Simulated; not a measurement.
# LuTe (Fm-3m): Grüneisen parameters, part 2 of 2

Does LuTe (Fm-3m) expand much on heating, by its phonons?

DFT PBEsol, scalar-relativistic, plane waves, PAW; PAW set soft_1.

So far, highest frequency on the path or at a solved wavevector (cm⁻¹): step 2 (the dispersion) 158; step 4 (phonons at the other volume, volume ratio 0.97) 168.

## Step 5: Relaxing at another volume, volume ratio 1.03

The volume is scaled by 1.03 and held; symmetry leaves nothing to relax, so this is a single point. The modes can then be followed against volume.

The input, input.yaml:

```yaml
crystal:
  lattice:
    - [0.0, 3.0043515574, 3.0043515574]
    - [3.0043515574, 0.0, 3.0043515574]
    - [3.0043515574, 3.0043515574, 0.0]
  atoms:
    - { symbol: Lu, position: [0.0, 0.0, 0.0] }
    - { symbol: Te, position: [0.5, 0.5, 0.5] }
kpoints:
  mp_grid: { grid: [12, 12, 12] }
hamiltonian:
  xc: pbesol
  pseudopotentials: { kind: paw, paw: { folder: soft_1 }, xc_functional: pbe }
scf:
  occupations: { method: methfessel_paxton, width: 0.2 }
output:
  forces: true
  stress: true
  eigenvalues: true
  write_density: true
  write_potential: true
  elf: true
  volumetric_format: npy
```

Run with:

```console
$ dft run input.yaml --threads 4 --pin off --max-ram 10240MiB --backend cpu --events-out ev --progress --plain --runs-dir out
```

Numbers of over 12 decimals in the logs are rounded to 6 here.

Log:

```text
[...]
Crystal: 2 atoms, lattice volume = 54.235 Å³
Basis set: ecut = 420 eV, 1067 PW (Γ), exchange–correlation on 60×60×60 points (8 copies of the dense FFT grid, shifted against one another)
Bands: 25, of which v1, the nominal top of the filled ones, is band 21 counted from 1 (20 counted from 0)
Symmetry: 48 space group operations
[...]
k-points: 72 of 1728
[...]
k-point 0: bands = [... 17 lower, 12.3123, 12.3123, 12.3123, 14.2738, 14.2738, 14.2738, 14.9766, 14.9766, ... 4 higher]
  k-point 1: bands = [... 17 lower, 11.6644, 12.0315, 12.0315, 14.4036, 14.4102, 14.4102, 15.3329, 15.3329, ... 4 higher]
  k-point 2: bands = [... 17 lower, 10.5228, 11.4875, 11.4875, 14.4952, 14.7112, 14.7112, 16.1967, 16.1967, ... 4 higher]
  k-point 71: bands = [... 17 lower, 9.4567, 9.4567, 9.4955, 15.3217, 15.4283, 15.4283, 17.4558, 17.5289, ... 4 higher]
[key lines of the parts left out:]
SCF converged after 9 iterations
Free energy (F): -21515.909764 eV
Fermi energy:    14.530820 eV
P = ⅓ Tr σ = -2.0196 GPa (-20.196 kbar)
```

Run time: 2.5 s. Hardware: 4 threads of Arm Neoverse V2, shared host; peak memory 0.45 GiB; 8.8 s of CPU time.

Numbers from this step:

```
pressure        : -2.020 GPa
volume per atom : 27.12 Å³
```

The run ends at a pressure of -2.02 GPa.

## Step 6: Phonons at the other volume, volume ratio 1.03

The phonons are repeated at this volume on the same k and q meshes.

input.yaml, the sections that differ from step 5:

```yaml
output:
  eigenvalues: true
phonons:
  method: dfpt
  qmesh: [4, 4, 4]
  temperatures: { t_max: 1000, t_step: 50 }
  qpath:
    path:
      - [[0.0, 0.0, 0.0], [0.5, 0.0, 0.5], [0.625, 0.25, 0.625]]
      - [[0.375, 0.375, 0.75], [0.0, 0.0, 0.0], [0.5, 0.5, 0.5], [0.5, 0.25, 0.75], [0.5, 0.0, 0.5]]
    npoints: 10
# crystal, kpoints, hamiltonian, scf: as in step 5
```

Log:

```text
[...]
Crystal: 2 atoms, lattice volume = 54.235 Å³
Basis set: ecut = 420 eV, 1067 PW (Γ), exchange–correlation on 60×60×60 points (8 copies of the dense FFT grid, shifted against one another)
Bands: 25, of which v1, the nominal top of the filled ones, is band 21 counted from 1 (20 counted from 0)
Symmetry: 48 space group operations
k-points: 72 of 1728
[...]
k-point 71: bands = [... 17 lower, 9.4567, 9.4567, 9.4955, 15.3217, 15.4284, 15.4284, 17.4560, 17.5290, ... 4 higher]
[...]
ASR residual: 9.015e-5 → 0.000e0 eV/Å²; symmetrization residual: 9.071e-6 eV/Å²
  ASR residual per site (eV/Å²): 9.01e-5 3.39e-5
  Γ frequencies (cm⁻¹): 0.00 0.00 0.00 143.49 143.49 143.49
--- Phonons (arbitrary-q DFPT): 8 irreducible q on the 4×4×4 mesh ---
[...]
interpolated dispersion: 62 rows × 6 modes
[...]
[key lines of the parts left out:]
SCF converged after 12 iterations
Free energy (F): -21515.909764 eV
Fermi energy:    14.530874 eV
```

Run time: 8.2 min. Hardware: 4 threads; peak memory 5.8 GiB.

Numbers from this step:

* sum-rule residual before enforcement: 9.01e-5 eV/Å²
* lowest frequency on the path: -36.63 cm⁻¹
* highest frequency on the path or at a solved wavevector: 147.3 cm⁻¹
* highest optical mode at the zone centre (no LO-TO term): 143.5 cm⁻¹
* lowest optical zone-centre mode: 143.5 cm⁻¹
* lowest mode on the q mesh (acoustic modes at Γ apart): -35.08 cm⁻¹

Frequencies (cm⁻¹) solved at each irreducible wavevector; negative means imaginary. Frequencies by wavevector, by row:

| q in reciprocal lattice units | star | mode 1 | mode 2 | mode 3 | mode 4 | mode 5 | mode 6 |
| --- | --- | --- | --- | --- | --- | --- | --- |
| 0 0 0 | 1 | 0 | 0 | 0 | 143.5 | 143.5 | 143.5 |
| 0 0 0.25 | 8 | 52.9 | 52.9 | 58.5 | 136 | 136 | 138 |
| 0 0 -0.5 | 4 | 51 | 81.8 | 81.8 | 122.3 | 122.3 | 133.8 |
| 0 0.25 0.25 | 6 | 23.2 | 23.2 | 74.1 | 126.9 | 144.3 | 144.3 |
| 0 0.25 -0.5 | 24 | 13 | 52.6 | 53.8 | 137.4 | 137.7 | 140.1 |
| 0 0.25 -0.25 | 12 | 25.5 | 60.2 | 77.3 | 121.8 | 129.9 | 142.5 |
| 0 -0.5 -0.5 | 3 | -35.1 | 7.9 | 7.9 | 144 | 144 | 147.3 |
| 0.25 -0.5 -0.25 | 6 | -12.5 | -12.5 | 64 | 125 | 144.6 | 144.6 |

The highest optical mode at the zone centre (no LO-TO term) is 143.5 cm⁻¹, -9.1 cm⁻¹ against the base run.

## Step 7: Grüneisen parameters

The Grüneisen parameter of a mode is minus the logarithmic change of its frequency with volume, −d ln ω / d ln V; weighted by heat capacity it gives the expansion.

This step gave:

| Property | Result |
| --- | --- |
| bulk modulus | 73.3 GPa |

The phonon branches at the labelled points (cm⁻¹):

| point | branch 1 | branch 2 | branch 3 | branch 4 | branch 5 | branch 6 |
| --- | --- | --- | --- | --- | --- | --- |
| Γ | 0 | 0 | 0 | 153 | 153 | 153 |
| halfway | 23 | 23 | 81 | 134 | 154 | 154 |
| X | -37 | 6 | 6 | 154 | 154 | 158 |
| halfway | -38 | 28 | 29 | 152 | 152 | 157 |
| U | -37 | 49 | 52 | 146 | 146 | 155 |
| jump to K | -37 | 49 | 52 | 146 | 146 | 155 |
| halfway | 31 | 71 | 75 | 134 | 139 | 153 |
| Γ | 0 | 0 | 0 | 153 | 153 | 153 |
| halfway | 56 | 56 | 62 | 144 | 144 | 146 |
| L | 60 | 87 | 87 | 129 | 129 | 140 |
| halfway | 32 | 52 | 80 | 132 | 146 | 148 |
| W | -16 | -16 | 71 | 132 | 155 | 155 |
| halfway | -38 | 26 | 45 | 145 | 154 | 156 |
| X | -37 | 6 | 6 | 154 | 154 | 158 |

The same for volume x 0.97:

| point | branch 1 | branch 2 | branch 3 | branch 4 | branch 5 | branch 6 |
| --- | --- | --- | --- | --- | --- | --- |
| Γ | 0 | 0 | 0 | 162 | 162 | 162 |
| X | -39 | 4 | 4 | 164 | 164 | 168 |
| U | -39 | 53 | 55 | 155 | 155 | 166 |
| K | -39 | 53 | 55 | 155 | 155 | 166 |
| Γ | 0 | 0 | 0 | 162 | 162 | 162 |
| L | 68 | 93 | 93 | 136 | 136 | 147 |
| W | -18 | -18 | 78 | 138 | 165 | 165 |
| X | -39 | 4 | 4 | 164 | 164 | 168 |

The same for volume x 1.03:

| point | branch 1 | branch 2 | branch 3 | branch 4 | branch 5 | branch 6 |
| --- | --- | --- | --- | --- | --- | --- |
| Γ | 0 | 0 | 0 | 144 | 144 | 144 |
| X | -35 | 8 | 8 | 144 | 144 | 147 |
| U | -34 | 45 | 49 | 137 | 138 | 145 |
| K | -34 | 45 | 49 | 137 | 138 | 145 |
| Γ | 0 | 0 | 0 | 144 | 144 | 144 |
| L | 51 | 82 | 82 | 122 | 122 | 134 |
| W | -12 | -12 | 64 | 125 | 145 | 145 |
| X | -35 | 8 | 8 | 144 | 144 | 147 |

The first set of phonon branches as a text plot (rows in cm⁻¹):

```
    164 |
    155 |*********************************              *********
    146 |  *     *      ****     ****     ****      ****      *
    138 |   *****          *******           ********       **
    129 |                    ***               *************
    120 |
    112 |
    103 |
     94 |
     85 |                    ***               *******
     77 |    ***            *   *             *    *  ***
     68 |   *   *          * *****           ***    *    ***
     59 |                  **    ***        *   ***  *      *
     51 |  *             **       **       *       ** *      *
     42 |        *      **          *     **         * *
     33 |                      ***  *    **           *       *
     24 | *  *****     *     **   ** *   *             **   ***
     16 |  **     *** *             **  *               *      *
      7 | *       ** *               *                     *    *
     -2 |*                            **
    -11 |                   *                            *
    -19 |                                                 *
    -28 |           *      *                               *
    -37 |            ******                                 *****
         Γ           X  U|K            Γ         L        W     X
```

## Step 8: Summary of results

```json
{"bulk modulus": "73.3 GPa"}
```

What this shows: No expansion is given, because modes are imaginary at one volume or more. The highest optical mode at Γ goes from 162 to 143 cm⁻¹ as the cell grows, a Grüneisen parameter of 2.02. Branches are matched by rank, so values near crossings are rough. With no gap, or one that is small against the smearing, the frequencies hang on the k mesh and the smearing, most of all near Kohn anomalies. The phonon runs are without spin polarisation, although the cell has an odd electron count. Spin-orbit coupling is left out, which can matter for the heavy elements here. The PAW files were made for PBE and serve the other functionals too. A phonon run warned that its eigensolver left some bands unconverged in a pass.

[Logs are printed without paths, hosts, clocks, repeated set-up lines and the standing remarks that a program may print on its own settings, such as how far it seeks lower states.]

[Hosts, paths, dates, database ids (printed as entryN), source tags and the programs' standing remarks are cut or masked in the printed files.]
